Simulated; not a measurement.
In doubt: masses and optical values from hybrid runs of this build are listed as unsure (in some of the runs), which bears on the screening that GW takes from such a start.

Consider WO3 (P4/nmm).

The database entry behind the starting cell lists a temperature of 1200 K, so it need not match the best structure at ambient conditions.

```yaml
crystal:
  lattice:
    - [5.30310, 0.00000, 0.00000]
    - [0.00000, 5.30310, 0.00000]
    - [0.00000, 0.00000, 3.93480]
  atoms:
    - { symbol: W, position: [0.50000, 0.00000, 0.93360] }
    - { symbol: W, position: [0.00000, 0.50000, 0.06640] }
    - { symbol: O, position: [0.25000, 0.75000, 0.00000] }
    - { symbol: O, position: [0.75000, 0.75000, 0.00000] }
    - { symbol: O, position: [0.75000, 0.25000, 0.00000] }
    - { symbol: O, position: [0.25000, 0.25000, 0.00000] }
    - { symbol: O, position: [0.50000, 0.00000, 0.49400] }
    - { symbol: O, position: [0.00000, 0.50000, 0.50600] }
```

The cell and positions come from the Crystallography Open Database and are kept as given unless a step says otherwise. Spin-orbit coupling is left out unless a run names it. PAW set soft_2, made with PBE.

Gaps computed with an electronic-structure code without a self-energy: HSE06 1.75 eV and PBE0 2.48 eV.

What gap should G0W0 on HSE06 give (4×4×4 mesh, 993 empty bands, screening to 250 eV, default PAW files)?

About 1.87 eV: on its mesh the run moves the gap from 1.75 eV by +0.12 eV. Among the scalar-relativistic levels given, HSE06 is nearest (−0.12 eV). Bands and cutoff are finite, so the gap is not at the basis limit. The miss can reach some tenths of an eV and take either sign; the mesh is an error of its own. The 4×4×4 mesh is coarse for this cell (its supercell is 16 Å along the shortest edge). The RPA ε∞ on it, from the HSE06 start, is 3.67 and 5.30; such meshes misread the long-range screening, most where the gap is narrow. The many-body steps are scalar-relativistic: spin-orbit coupling is not in them.

Run times and hardware (WO3, 8 atoms, k-mesh 4×4×4, cutoff 420 eV), all on 1 × NVIDIA H100 80GB HBM3 (shared by up to 3 runs) with 3 threads of AMD EPYC 7R13 (Zen 3), shared host:

| run | level | empty bands | screening cutoff | frequencies | wall time |
| --- | --- | --- | --- | --- | --- |
| SCF and bands | HSE06 | – | – | – | 22 s |
| G0W0 | HSE06 | 993 | 250 eV | contour deformation | 4.4 min |
| SCF and bands | PBE0 | – | – | – | 30 s |

[Paths, hosts, dates, memory and timing lines, banners, echoed tables and standing remarks are left out of the program output.]

[Logs are printed without paths, hosts, clocks, repeated set-up lines and the standing remarks that a program may print on its own settings, such as how far it seeks lower states.]

[Runs of the session that timed out or met a known fault of the program may be left out.]

[Cells called generated may have been cut or substituted from an entry of the Crystallography Open Database or the Materials Project.]

[Hosts, paths, dates, database ids (printed as entryN), source tags and the programs' standing remarks are cut or masked in the printed files.]
